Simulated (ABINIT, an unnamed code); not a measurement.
WS2 (Tungstenite), treated twice.

Symmetry: P6_3/mmc, No. 194, hexagonal system. The conventional cell has a = 3.153 Å, b = 3.153 Å, c = 12.323 Å, α = 90.00°, β = 90.00°, γ = 120.00°. W has 6 S at 2.40 Å nearest. Nearest to S lie 3 W at 2.40 Å. Farther neighbours and most contacts between anions are not listed.

```xyz
6
Lattice="3.1532 0.0000 0.0000 -1.5766 2.7308 0.0000 0.0000 0.0000 12.3230" Properties=species:S:1:pos:R:3 pbc="T T T"
W     0.0000    1.8205    3.0808
W     1.5766    0.9103    9.2423
S     0.0000    1.8205    7.6711
S     1.5766    0.9103    1.5096
S     0.0000    1.8205   10.8134
S     1.5766    0.9103    4.6519
```

The cell and positions come from the Crystallography Open Database and are kept as given unless a step says otherwise. Spin-orbit coupling is left out unless a run names it.

The first (ABINIT, G0W0 on PBE, norm-conserving files, 6×6×1 mesh, 303 bands, screening to 176.9 eV, Godby-Needs plasmon pole) moved the gap on the mesh from 0.98 eV to 1.32 eV.

What gap does the second give (ABINIT, one-shot COHSEX on PBE, norm-conserving files, 6×6×1 mesh, 303 bands, screening to 176.9 eV, static)?

1.64 eV, that is +0.31 eV from the first. The static limit lacks the factor Z and usually overshoots.

In the one-shot COHSEX run levels were corrected at 3 k points alone, so a gap called «on the mesh» is the least over those, and an edge elsewhere would be missed.

The 6×6×1 mesh is coarse for this cell, which bears on the long-range parts of exchange and screening.

Wall times in the study that this comes from, which may hold more runs than are used here (ABINIT, PBE, WS2, 6 atoms, cutoff 31 Ha), all on 8 MPI ranks of Arm Neoverse V2, shared host:

| run | k-mesh | bands | screening cutoff | frequencies | wall time |
| --- | --- | --- | --- | --- | --- |
| SCF | 6×6×2 | – | – | – | 21 s |
| states at fixed density | 6×6×1 | 715 | – | – | 2.3 min |
| screening | 6×6×1 | 303 | 6.5 Ha | plasmon pole | 3 min |
| G0W0 self-energy | 6×6×1 | 303 | 6.5 Ha | plasmon pole | 77 s |
| one-shot COHSEX self-energy | 6×6×1 | 303 | 6.5 Ha | – | 4.7 s |

Each time is that of one step. Some steps read the files of earlier runs, which need not all be listed here.

[Paths, hosts, dates, memory and timing lines, banners, echoed tables and standing remarks are left out of the program output.]

[Logs are printed without paths, hosts, clocks, repeated set-up lines and the standing remarks that a program may print on its own settings, such as how far it seeks lower states.]

[Runs of the session that timed out or met a known fault of the program may be left out.]

[Hosts, paths, dates, database ids (printed as entryN), source tags and the programs' standing remarks are cut or masked in the printed files.]

[G0W0 gaps are taken among the corrected bands and points alone; a level outside them can change the order at an edge.]

[Where the unnamed code stands beside ABINIT at settings called matched, ABINIT's density can come from a denser mesh and the files from another edition; pairs whose starting gaps differed by over 0.03 eV were left out, so agreement reads better than it is.]
